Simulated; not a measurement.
Two G0W0 runs on SrZrS3 (Pnma).

```xyz
20
Lattice="8.5040 0.0000 0.0000 0.0000 3.8200 0.0000 0.0000 0.0000 13.9170" Properties=species:S:1:pos:R:3 pbc="T T T"
Sr    0.5439    0.9550    2.5185
Sr    7.9601    2.8650   11.3985
Sr    4.7959    0.9550    4.4400
Sr    3.7081    2.8650    9.4770
Zr    5.7259    2.8650    0.7711
Zr    1.4739    2.8650    6.1874
Zr    7.0301    0.9550    7.7296
Zr    2.7781    0.9550   13.1459
S     5.6354    2.8650    6.7396
S     1.7633    0.9550   10.9190
S     4.1381    0.9550    1.4661
S     8.3901    0.9550    5.4924
S     2.8686    0.9550    7.1774
S     0.1139    2.8650    8.4246
S     1.3834    2.8650    0.2189
S     6.0153    0.9550    9.9565
S     2.4887    2.8650    3.9605
S     6.7407    2.8650    2.9980
S     7.1206    0.9550   13.6981
S     4.3659    2.8650   12.4509
```

Geometry: measured lattice cell, ions relaxed with LDA; the structure entry is the Materials Project's. The runs that relaxed it are not among those shown. PAW set soft_2, made with PBE.

The first (start LDA, 2×4×2 mesh, 627 empty bands, screening to 72 eV, plasmon pole; 1 × NVIDIA GB200 with 32 threads of Arm Neoverse V2, shared host) gave, on its mesh: starting gap 0.37 eV, G0W0 gap 1.22 eV, RPA ε∞ (mean) 8.40, 16 s.

Question: The second changes files from default PAW to hard PAW and frequency model from plasmon pole to contour deformation. What does it give?

It gave: starting gap 0.37 eV, G0W0 gap 1.22 eV, RPA ε∞ (mean) 8.40, 23 s. The G0W0 gap moves by −0.004 eV, +0.001 eV from the start and −0.005 eV from the correction. Σc changes by −0.02 eV at the valence top and −0.02 eV at the conduction bottom, and Σx − Vxc between them by −0.001 eV.

Limits: not at the basis limit; no spin-orbit coupling; coarse k mesh.

[Paths, hosts, dates, memory and timing lines, banners, echoed tables and standing remarks are left out of the program output.]

[Logs are printed without paths, hosts, clocks, repeated set-up lines and the standing remarks that a program may print on its own settings, such as how far it seeks lower states.]

[Runs of the session that timed out or met a known fault of the program may be left out.]

[Cells called generated may have been cut or substituted from an entry of the Crystallography Open Database or the Materials Project.]

[Hosts, paths, dates, database ids (printed as entryN), source tags and the programs' standing remarks are cut or masked in the printed files.]
